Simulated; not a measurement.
**One crystal, many levels of theory: Ga2Se3 (Cc)**

Aim: the gap of Ga2Se3 (Cc) at several levels of theory on one structure, with the time that each takes.

Method: density functionals, hybrids and G0W0, plane waves, PAW.

## (1) The structure

It takes space group Cc (No. 9, monoclinic). Conventional cell: a = 6.660 Å, b = 11.650 Å, c = 6.660 Å, α = 90.00°, β = 108.12°, γ = 90.00°. Nearest to Ga lie 4 Se at 2.32 to 2.47 Å. Nearest to Ga lie 4 Se at 2.34 to 2.48 Å. Se has 3 Ga at 2.47 Å nearest. Se has 3 Ga at 2.42 to 2.48 Å nearest. Nearest to Se lie 2 Ga at 2.32 to 2.34 Å. Farther neighbours and most contacts between anions are not listed.

The cell and positions come from the Crystallography Open Database and are kept as given unless a step says otherwise.

The logs state that the PAW files were generated under PBE.

## (2) LDA on the 4×4×4 mesh

Levels along a band path and on the mesh show where this functional puts the band edges.

This step: DFT, LDA, plane waves, PAW; PAW set soft_1.

Input file input.yaml:

```yaml
crystal:
  lattice:
    - [3.33, -5.825, 0.0]
    - [3.33, 5.825, 0.0]
    - [-2.0713146338, 0.0, 6.3297121331]
  atoms:
    - { symbol: Ga, position: [0.2131, 0.7267, 0.9967] }
    - { symbol: Ga, position: [0.7267, 0.2131, 0.4967] }
    - { symbol: Ga, position: [0.5798, 0.4202, 0.0] }
    - { symbol: Ga, position: [0.4202, 0.5798, 0.5] }
    - { symbol: Se, position: [0.6161, 0.1017, 0.1073] }
    - { symbol: Se, position: [0.1017, 0.6161, 0.6073] }
    - { symbol: Se, position: [0.2504, 0.414, 0.1116] }
    - { symbol: Se, position: [0.414, 0.2504, 0.6116] }
    - { symbol: Se, position: [0.9481, 0.7895, 0.1368] }
    - { symbol: Se, position: [0.7895, 0.9481, 0.6368] }
kpoints:
  mp_grid: { grid: [4, 4, 4] }
  band_path:
    path:
      - [[0.0, 0.0, 0.0], [-0.5, 0.5, 0.0], [-0.5, 0.5, 0.5], [0.0, 0.0, 0.5], [0.0, 0.0, 0.0]]
      - [[-0.5, 0.0, 0.5], [0.0, 0.0, 0.0], [-0.5, 0.0, 0.0]]
    npoints: 10
hamiltonian:
  xc: lda
  pseudopotentials: { kind: paw, paw: { folder: soft_1 }, xc_functional: pbe }
scf:
  occupations: { method: fermi_dirac, width: 0.02 }
  n_extra_bands: 7
output:
  eigenvalues: true
  write_density: true
  write_potential: true
  elf: true
  volumetric_format: npy
```

Launch:

```bash
dft run input.yaml --threads 3 --pin off --max-ram 92160MiB --backend cuda --events-out ev --progress --plain --runs-dir out --devices 1 --max-vram 13GiB
```

Numbers of over 12 decimals in the logs are rounded to 6 here.

What it wrote:

```text
scf.n_extra_bands = 7 over 74 filled bands (N_el = 148.0): the run solves 81 bands
GPUs: using 1 of 1 available (devices: 1).
Engine: dft, x86_64-unknown-linux-gnu
Pseudopotentials: kind: paw
Pseudopotential: Ga, paw, valence charge 13, recommended cutoff 420 eV (normal), soft_1/Ga.paw
Pseudopotential: Se, paw, valence charge 16, recommended cutoff 420 eV (normal), soft_1/Se.paw
Functional definition: SPW92
  exchange = slater_x
  correlation = pw_c
device memory: the entry about to start is reckoned to put 6.0 GiB on a device that reports 29.5 GiB free (of which the cap on the GPU budget leaves the run 13.0 GiB)
GPU FFT provider: cuFFT
GPU libraries: cuBLAS 13.8.2, cuFFT 12.4.0, cuSOLVER 12.3.4
Crystal: 10 atoms, lattice volume = 245.558 Å³
Basis set: ecut = 420 eV, 4803 PW (Γ)
Bands: 81, of which v1, the nominal top of the filled ones, is band 74 counted from 1 (73 counted from 0)
Symmetry: 2 space group operations
Space group: Cc (ITA 9), of the structure as read, at distance tolerance 6.3e-5 Å
k-points: 24 of 64 (time reversal used)
Non-local potential: Ga, projectors of the file, l = 0: 2, l = 1: 2, l = 2: 3, l = 3: 1
Non-local potential: Se, projectors of the file, l = 0: 2, l = 1: 2, l = 2: 3, l = 3: 1
PAW form: soft (Blöchl's): semilocal exchange-correlation on the pseudo side does not see the compensation charge
PAW frozen core: Ga, regenerated for the run's functional, and the local potential with it (the file was generated under x = pbe(κ = 0.804, μ = 0.219515), c = pbe(β = 0.066725))
PAW frozen core: Se, regenerated for the run's functional, and the local potential with it (the file was generated under x = pbe(κ = 0.804, μ = 0.219515), c = pbe(β = 0.066725))
PAW one-centre angular grid: Ga, 590 points (default); XC on 64 Gauss nodes
PAW one-centre angular grid: Se, 590 points (default); XC on 64 Gauss nodes
Initial density: superposition of atomic densities (chi_scale 0.1, normalization cell, long waves kept (reshape's long-wave potential 0.06 eV rms))
Initial wavefunctions: pseudopotential atomic-orbital guess
GPU buffer pool allocated for 91125 grid points (all kernels)
GPU transforms: local potential and band sums: pruned to the plane-wave sphere, on 45×45×45
Functional: x = slater, c = lda
SCF iter   1: F=—  HF=-47135.290542 eV  |F-HF|=—  |Δ(HF+E_count)|=         —  Δρ=5.36e-2  dr2=6.35e0  ethr=3.10e-3  ⟨swp⟩=6.0  Hψ=7257  notcnv=0
preconditioner: auto → Resta (q_TF=auto, 2.508 Å⁻¹)  ε∞=3.6  [insulator: Δε(μ)=0.953 eV  Ē_g=13.818 eV  σ=0.020 eV  W_gap=1.00  n_scr=64 (ndim 8)  ℏωp=22.2 eV  f_vac=0.016  D(μ)=0.00/eV (n_scr^D=0)  ε∞_Penn≈3.6]
SCF iter   2: F=—  HF=-47133.496405 eV  |F-HF|=—  |Δ(HF+E_count)|=    1.79e0  Δρ=2.25e-2  dr2=9.84e-1  ethr=3.10e-3  ⟨swp⟩=2.7  Hψ=3582  notcnv=0  defer=54
SCF iter   3: F=—  HF=-47133.023174 eV  |F-HF|=—  |Δ(HF+E_count)|=   4.73e-1  Δρ=9.65e-3  dr2=1.87e-1  ethr=6.65e-4  ⟨swp⟩=2.2  Hψ=3066  notcnv=0  defer=54
SCF iter   4: F=—  HF=-47132.925729 eV  |F-HF|=—  |Δ(HF+E_count)|=   9.74e-2  Δρ=2.19e-3  dr2=1.40e-2  ethr=1.27e-4  ⟨swp⟩=3.0  Hψ=3164  notcnv=0  defer=54
SCF iter   5: F=—  HF=-47132.929866 eV  |F-HF|=—  |Δ(HF+E_count)|=   4.14e-3  Δρ=5.95e-4  dr2=1.36e-3  ethr=9.45e-6  ⟨swp⟩=2.0  Hψ=3060  notcnv=0  defer=54
SCF iter   6: F=—  HF=-47132.929129 eV  |F-HF|=—  |Δ(HF+E_count)|=   7.37e-4  Δρ=1.65e-4  dr2=9.92e-5  ethr=9.20e-7  ⟨swp⟩=2.0  Hψ=3666  notcnv=0  defer=54
SCF iter   7: F=—  HF=-47132.929482 eV  |F-HF|=—  |Δ(HF+E_count)|=   3.52e-4  Δρ=7.75e-5  dr2=1.31e-5  ethr=6.70e-8  ⟨swp⟩=2.0  Hψ=3720  notcnv=0  defer=54
SCF iter   8: F=—  HF=-47132.929498 eV  |F-HF|=—  |Δ(HF+E_count)|=   1.59e-5  Δρ=2.18e-5  dr2=1.76e-6  ethr=8.86e-9  ⟨swp⟩=2.0  Hψ=3666  notcnv=0  defer=54
SCF iter   9: F=—  HF=-47132.929497 eV  |F-HF|=—  |Δ(HF+E_count)|=   3.68e-7  Δρ=8.81e-6  dr2=1.78e-7  ethr=1.19e-9  ⟨swp⟩=2.0  Hψ=3186  notcnv=0  defer=54
SCF iter  10: F=-47132.929497 eV  HF=-47132.929497 eV  |F-HF|=1.38e-9  |Δ(HF+E_count)|=   7.21e-8  Δρ=3.07e-6  dr2=2.28e-8  ethr=6.76e-11  ⟨swp⟩=9.0  Hψ=7694  notcnv=0
SCF 1 converged in 10 iterations: F = -47132.929497 eV  dr2 = 2.28e-8
[...]
device memory: the entry about to start is reckoned to put 4.5 GiB on a device that reports 33.3 GiB free (of which the cap on the GPU budget leaves the run 13.0 GiB)
NSCF: frozen V_eff on 62 k-points
SCF converged after 10 iterations
Free energy (F): -47132.929497 eV
Harris-Foulkes:  -47132.929497 eV  (|F-HF|=1.38e-9)
Internal energy: -47132.929497 eV  (E = F + TS)
E sigma→0 (E₀):  -47132.929497 eV
Fermi energy:    7.001751 eV
--- Per-component energies (eV) ---
  E_band       = -2749.661617
  E_kinetic    = 1113.720256
  E_local      = -23001.659804  (includes V_loc(G=0)·N_el)
  E_nonlocal   = -2465.457899
  E_hartree    = 12591.250381
  E_xc         = -758.739600
  E_vxc        = -766.409327  (∫ρ·V_xc dr)
  E_paw        = -19940.422722  (= ΣΔE_a)
  E_vpaw       = -2812.357775  (= ΣTr[D̂ρ^β])
  E_aug_tail   = -0.003135  (compensation charges beyond the density's cutoff)
  E_ewald      = -14691.835058
  E_core_change = 20.218085  (= ΣΔE_core)
  E_smearing   = -0.000000  (= −TS)
  E_closure    = -0.000000  (closes the sum)
  Σ components = -47132.929497   (vs F -47132.929497, Δ=0.00e0)
--- Band table (eV; the first three rows and the last of 24) ---
  k-point 0: bands = [... 70 lower, 5.5220, 5.9975, 6.3192, 6.5066, 7.4963, 8.1118, 8.9079, 9.3701, ... 3 higher]
  k-point 1: bands = [... 70 lower, 5.4900, 5.6575, 6.0953, 6.2434, 8.2809, 8.3312, 9.0861, 9.3820, ... 3 higher]
  k-point 2: bands = [... 70 lower, 5.5654, 5.5654, 6.0936, 6.0936, 8.5299, 8.5299, 9.1756, 9.1756, ... 3 higher]
  k-point 23: bands = [... 70 lower, 4.7538, 4.7538, 5.6496, 5.6496, 9.0527, 9.0527, 9.2351, 9.2351, ... 3 higher]
```

It took 8.1 s on 1 × NVIDIA H100 80GB HBM3 (shared by 6 runs) with 3 threads of AMD EPYC 7R13 (Zen 3), shared host; peak memory 1.1 GiB.

The column dr2 measures how far the density is from self-consistency, as an energy; F and HF (Harris–Foulkes) agree once it is small.

This step gave:

```yaml
filled_bands: 74
gap: 0.9896 eV
valence_top_at: Γ
conduction_bottom_at: Γ
least_direct_gap: 0.9896 eV
```

Over mesh and path the gap is 0.990 eV, direct, at k = Γ.

## (3) LDA+SOC on the 4×4×4 mesh

This run has two-component orbitals with spin-orbit coupling.

This step: DFT, LDA with spin-orbit coupling, plane waves, PAW; PAW set soft_1.

input.yaml, as its differences from that of step 2:

```diff
@@ -20,16 +20,19 @@
     path:
-      - [[0.0, 0.0, 0.0], [-0.5, 0.5, 0.0], [-0.5, 0.5, 0.5], [0.0, 0.0, 0.5], [0.0, 0.0, 0.0]]
-      - [[-0.5, 0.0, 0.5], [0.0, 0.0, 0.0], [-0.5, 0.0, 0.0]]
-    npoints: 10
+      - [0.0, 0.0, 0.0]
+      - [-0.5, 0.5, 0.0]
+      - [-0.5, 0.5, 0.5]
+      - [0.0, 0.0, 0.5]
+      - [-0.5, 0.0, 0.5]
+      - [-0.5, 0.0, 0.0]
+    npoints: 1
 hamiltonian:
   xc: lda
-  pseudopotentials: { kind: paw, paw: { folder: soft_1 }, xc_functional: pbe }
+  pseudopotentials: { kind: paw_fr, paw: { folder: soft_1 }, xc_functional: pbe }
 scf:
   occupations: { method: fermi_dirac, width: 0.02 }
-  n_extra_bands: 7
+  n_extra_bands: 14
+magnetization:
+  noncollinear: true
+  spin_orbit: true
 output:
   eigenvalues: true
-  write_density: true
-  write_potential: true
-  elf: true
-  volumetric_format: npy
```

What it wrote:

```text
[...]
GPUs: using 1 of 1 available (devices: 1).
[...]
non-collinear run that drives no moment, with spin-orbit: no starting moment large enough to seed its density (crystal.atoms[].spin), no starting occupations that ask for one, no magnetisation constraint and no magnetic field, so the semilocal B_xc is pinned to zero
[...]
GPU FFT provider: cuFFT
GPU libraries: cuBLAS 13.8.2, cuFFT 12.4.0, cuSOLVER 12.3.4
Crystal: 10 atoms, lattice volume = 245.558 Å³
Basis set: ecut = 420 eV, 4803 PW (Γ)
Bands: 162, of which v1, the nominal top of the filled ones, is band 148 counted from 1 (147 counted from 0)
Symmetry: 2 space group operations + 2 with time reversal
[...]
k-points: 24 of 64 (time reversal used)
Projection manifold: j_resolved (fully-relativistic pseudo-atomic orbitals)
[...]
GPU buffer pool allocated for 91125 grid points (all kernels)
[...]
site 5: m = (+0.0000, +0.0000, +0.0000) μB, |m| = 0.0000 μB  (R = 1.02 Å)
  site 6: m = (+0.0000, +0.0000, +0.0000) μB, |m| = 0.0000 μB  (R = 1.00 Å)
  site 7: m = (+0.0000, +0.0000, +0.0000) μB, |m| = 0.0000 μB  (R = 1.00 Å)
  site 8: m = (+0.0000, +0.0000, +0.0000) μB, |m| = 0.0000 μB  (R = 0.96 Å)
  site 9: m = (+0.0000, +0.0000, +0.0000) μB, |m| = 0.0000 μB  (R = 0.96 Å)
Free energy (F): -47134.140872 eV
[...]
Internal energy: -47134.140872 eV  (E = F + TS)
E sigma→0 (E₀):  -47134.140872 eV
Fermi energy:    7.028947 eV
[...]
--- Band table (eV; the first three rows and the last of 24) ---
  k-point 0: bands = [... 144 lower, 6.3448, 6.3448, 6.5621, 6.5621, 7.4956, 7.4956, 8.1122, 8.1122, ... 10 higher]
  k-point 1: bands = [... 144 lower, 6.0658, 6.1046, 6.2796, 6.2881, 8.2698, 8.2835, 8.3317, 8.3410, ... 10 higher]
  k-point 2: bands = [... 144 lower, 6.1044, 6.1044, 6.1211, 6.1211, 8.5236, 8.5236, 8.5319, 8.5319, ... 10 higher]
  k-point 23: bands = [... 144 lower, 5.6351, 5.6351, 5.6664, 5.6664, 9.0154, 9.0154, 9.0682, 9.0682, ... 10 higher]
[key lines of the parts left out:]
SCF converged after 10 iterations
Magnetization: |M| = 0.0000 μB,  M = (+0.0000, +0.0000, +0.0000) μB
```

The job ended after 12 s (1 × NVIDIA H100 80GB HBM3 (shared by 6 runs) with 3 threads; peak memory 1.2 GiB; 23 s of CPU time).

This step gave:

* gap: 0.9335 eV
* valence top at: Γ
* conduction bottom at: Γ
* least direct gap: 0.9335 eV

Over mesh and listed points the gap is 0.934 eV, direct, at k = Γ. LDA+SOC against LDA: 0.934 − 0.990 = −0.056 eV, with the same mesh, set of files (read in its fully relativistic form for the spin-orbit run) and cutoff, and both edges at the same k points. The spin-orbit run sees mesh and listed points alone, so its gap is an upper bound: the coupling can move an edge off these points, the more so as this crystal has no centre of inversion, and the change over the zone, its sign included where it is small, is not known.

## (4) HSE06 on the 4×4×2 mesh

HSE06 mixes in a quarter of exact exchange at short range.

This step: DFT, HSE06, plane waves, PAW; PAW set soft_1.

input.yaml, as its differences from that of step 3:

```diff
@@ -17,3 +17,3 @@
 kpoints:
-  mp_grid: { grid: [4, 4, 4] }
+  mp_grid: { grid: [4, 4, 2] }
   band_path:
@@ -28,10 +28,7 @@
 hamiltonian:
-  xc: lda
-  pseudopotentials: { kind: paw_fr, paw: { folder: soft_1 }, xc_functional: pbe }
+  xc: hse06
+  pseudopotentials: { kind: paw, paw: { folder: soft_1 } }
 scf:
-  occupations: { method: fermi_dirac, width: 0.02 }
-  n_extra_bands: 14
-magnetization:
-  noncollinear: true
-  spin_orbit: true
+  occupations: { method: fixed }
+  n_extra_bands: 7
 output:
```

What it wrote:

```text
[...]
GPUs: using 1 of 1 available (devices: 1).
[...]
davidson cushion auto → on  (no smearing: the cushion is to keep the highest requested band from converging to the state above it; pin scf.eigensolver.cushion to override)
[...]
GPU FFT provider: cuFFT
GPU libraries: cuBLAS 13.8.2, cuFFT 12.4.0, cuSOLVER 12.3.4
Crystal: 10 atoms, lattice volume = 245.558 Å³
Basis set: ecut = 420 eV, 4803 PW (Γ)
[...]
Fermi energy:    6.233012 eV
[...]
--- Band table (eV; the first three rows and the last of 14) ---
  k-point 0: bands = [... 70 lower, 5.1924, 5.7346, 6.0482, 6.2330, 8.3665, 8.9378, 9.6754, 10.1891, ... 3 higher]
  k-point 1: bands = [... 70 lower, 5.2585, 5.2585, 5.7993, 5.7993, 9.3980, 9.3980, 9.9517, 9.9517, ... 3 higher]
  k-point 2: bands = [... 70 lower, 4.6594, 4.9374, 5.6730, 6.1310, 9.3092, 9.8390, 10.2631, 10.4147, ... 3 higher]
  k-point 13: bands = [... 70 lower, 4.3896, 4.3896, 5.3279, 5.3279, 9.8633, 9.8633, 10.0419, 10.0419, ... 3 higher]
[key lines of the parts left out:]
Free energy (F): -47963.736254 eV
```

The job ended after 50 s (1 × NVIDIA H100 80GB HBM3 (shared by 6 runs) with 3 threads; peak memory 1.8 GiB).

Numbers from this step:

- gap: 2.133 eV
- valence top at: Γ
- conduction bottom at: Γ
- least direct gap: 2.133 eV
- exact-exchange fraction: 0.25

Over mesh and listed points the gap is 2.133 eV, direct, at k = Γ. HSE06 against LDA: 2.133 − 0.990 = +1.143 eV. The runs also differ in mesh (4×4×4 and 4×4×2), so how much of this comes from the functional alone is not known.

## (5) PBE0 on the 4×4×2 mesh

PBE0 mixes in a quarter of exact exchange at all distances.

This step: DFT, PBE0, plane waves, PAW; PAW set soft_1.

input.yaml, as its differences from that of step 4:

```diff
@@ -28,3 +28,3 @@
 hamiltonian:
-  xc: hse06
+  xc: pbe0
   pseudopotentials: { kind: paw, paw: { folder: soft_1 } }
@@ -35 +35,5 @@
   eigenvalues: true
+  write_density: true
+  write_potential: true
+  elf: true
+  volumetric_format: npy
```

What it wrote:

```text
[...]
GPUs: using 1 of 1 available (devices: 1).
[...]
GPU FFT provider: cuFFT
GPU libraries: cuBLAS 13.8.2, cuFFT 12.4.0, cuSOLVER 12.3.4
Crystal: 10 atoms, lattice volume = 245.558 Å³
Basis set: ecut = 420 eV, 4803 PW (Γ)
Bands: 81, of which v1, the nominal top of the filled ones, is band 74 counted from 1 (73 counted from 0)
Symmetry: 2 space group operations
[...]
k-points: 14 of 32 (time reversal used)
[...]
Fermi energy:    5.872568 eV
[...]
--- Band table (eV; the first three rows and the last of 14) ---
  k-point 0: bands = [... 70 lower, 4.8298, 5.3900, 5.7016, 5.8726, 8.6581, 9.2548, 10.0120, 10.5327, ... 3 higher]
  k-point 1: bands = [... 70 lower, 4.9011, 4.9011, 5.4383, 5.4383, 9.7196, 9.7196, 10.2961, 10.2961, ... 3 higher]
  k-point 2: bands = [... 70 lower, 4.2840, 4.5692, 5.3138, 5.7678, 9.6315, 10.1793, 10.6149, 10.7680, ... 3 higher]
  k-point 13: bands = [... 70 lower, 4.0096, 4.0096, 4.9481, 4.9481, 10.2027, 10.2027, 10.3901, 10.3901, ... 3 higher]
[key lines of the parts left out:]
Free energy (F): -47963.500003 eV
```

Run time: 41 s. Hardware: 1 × NVIDIA H100 80GB HBM3 (shared by 6 runs) with 3 threads; peak memory 1.8 GiB; 82 s of CPU time.

This step gave:

| Property | Result |
| --- | --- |
| gap | 2.786 eV |
| valence top at | Γ |
| conduction bottom at | Γ |
| least direct gap | 2.786 eV |
| exact-exchange fraction | 0.25 |

Over mesh and listed points the gap is 2.786 eV, direct, at k = Γ. PBE0 against HSE06: 2.786 − 2.133 = +0.653 eV, with the same mesh, files and cutoff, and both edges at the same k points.

## (6) G0W0@LDA, 4×4×2 mesh, 1024 empty bands, screening to 150 eV, PAW set soft_1 files

G0W0 replaces the xc potential by a self-energy built once from the orbitals of the start. Levels are corrected in the window of bands that the input names, at points of the mesh.

This step: G0W0 on LDA, plane waves, PAW; PAW set soft_1.

input.yaml, as its differences from that of step 5:

```diff
@@ -18,22 +18,12 @@
   mp_grid: { grid: [4, 4, 2] }
-  band_path:
-    path:
-      - [0.0, 0.0, 0.0]
-      - [-0.5, 0.5, 0.0]
-      - [-0.5, 0.5, 0.5]
-      - [0.0, 0.0, 0.5]
-      - [-0.5, 0.0, 0.5]
-      - [-0.5, 0.0, 0.0]
-    npoints: 1
 hamiltonian:
-  xc: pbe0
-  pseudopotentials: { kind: paw, paw: { folder: soft_1 } }
+  xc: lda
+  pseudopotentials: { kind: paw, paw: { folder: soft_1 }, xc_functional: pbe }
 scf:
   occupations: { method: fixed }
-  n_extra_bands: 7
-output:
-  eigenvalues: true
-  write_density: true
-  write_potential: true
-  elf: true
-  volumetric_format: npy
+gw:
+  n_empty_bands: 1024
+  ecut_chi: 150.0
+  qp_bands: [v3, c3]
+  qp_kpoints: band_edges
+  screening: { model: contour_deformation }
```

What it wrote:

```text
GPUs: using 1 of 1 available (devices: 1).
[...]
GPU FFT provider: cuFFT
GPU libraries: cuBLAS 13.8.2, cuFFT 12.4.0, cuSOLVER 12.3.4
Crystal: 10 atoms, lattice volume = 245.558 Å³
Basis set: ecut = 420 eV, 4803 PW (Γ)
Bands: 89, of which v1, the nominal top of the filled ones, is band 74 counted from 1 (73 counted from 0)
Symmetry: 2 space group operations
[...]
k-points: 14 of 32 (time reversal used)
[...]
1    73      6.0955   -17.6461     1.7697   -15.3375  0.7348     5.5442     5.5565  root
[...]
12    74      6.3456   -17.7341     1.8068   -15.3783  0.7343     5.7839     5.7965  root
    12    75      8.0599   -10.3196    -3.8240   -14.6675  0.7683     8.5929     8.5837  root
    12    76      8.3221    -8.9555    -3.8813   -13.2724  0.7700     8.7638     8.7577  root
    12    77      8.6438    -7.3570    -3.8238   -11.5217  0.7791     8.9881     8.9847  root
[key lines of the parts left out:]
SCF converged after 10 iterations
Free energy (F): -47132.901070 eV
Fermi energy:    6.512024 eV
```

Run time: 2.2 min. Hardware: 1 × NVIDIA H100 80GB HBM3 (shared by 6 runs) with 3 threads; peak memory 4.9 GiB.

Numbers from this step:

| Property | Result |
| --- | --- |
| bands summed | 1098 |
| RPA ε∞ on this mesh (eigenvalues) | 8.689, 9.213, 11.66 |
| plane waves in the screening matrix | 1033 |
| G0W0 gap over the corrected points | 2.046 eV |
| k of the valence top | 0, 0, 0 |
| k of the conduction bottom | 0, 0, 0 |
| starting gap on the mesh | 0.9838 eV |
| Z at the valence top | 0.7374 |
| Z at the conduction bottom | 0.7719 |
| least direct G0W0 gap over the corrected points | 2.046 eV |

Over 10 of 14 irreducible mesh points the G0W0 gap is 2.046 eV, direct, at k = Γ. The LDA gap of this run on the mesh is 0.984 eV. The two states that bound the G0W0 gap lie that far apart at the start, so the correction of the gap is 2.046 − 0.984 = +1.062 eV.

(Part 1 of 2 ends here.)

[Paths, hosts, dates, memory and timing lines, banners, echoed tables and standing remarks are left out of the program output.]

[Logs are printed without paths, hosts, clocks, repeated set-up lines and the standing remarks that a program may print on its own settings, such as how far it seeks lower states.]

[Runs of the session that timed out or met a known fault of the program may be left out.]

[Cells called generated may have been cut or substituted from an entry of the Crystallography Open Database or the Materials Project.]

[Hosts, paths, dates, database ids (printed as entryN), source tags and the programs' standing remarks are cut or masked in the printed files.]

[Where an RPA ε∞ is given, it is that of the G0W0 mesh and is not shown converged in it. Names of k-points follow the symmetry that the program found, which can be lower than the space group named. Band edges on a path are those of the sampled points; other points can move an edge, and change direct to indirect where valleys lie close.]

[Hybrid gaps are those of their k-mesh and are not shown converged in it.]
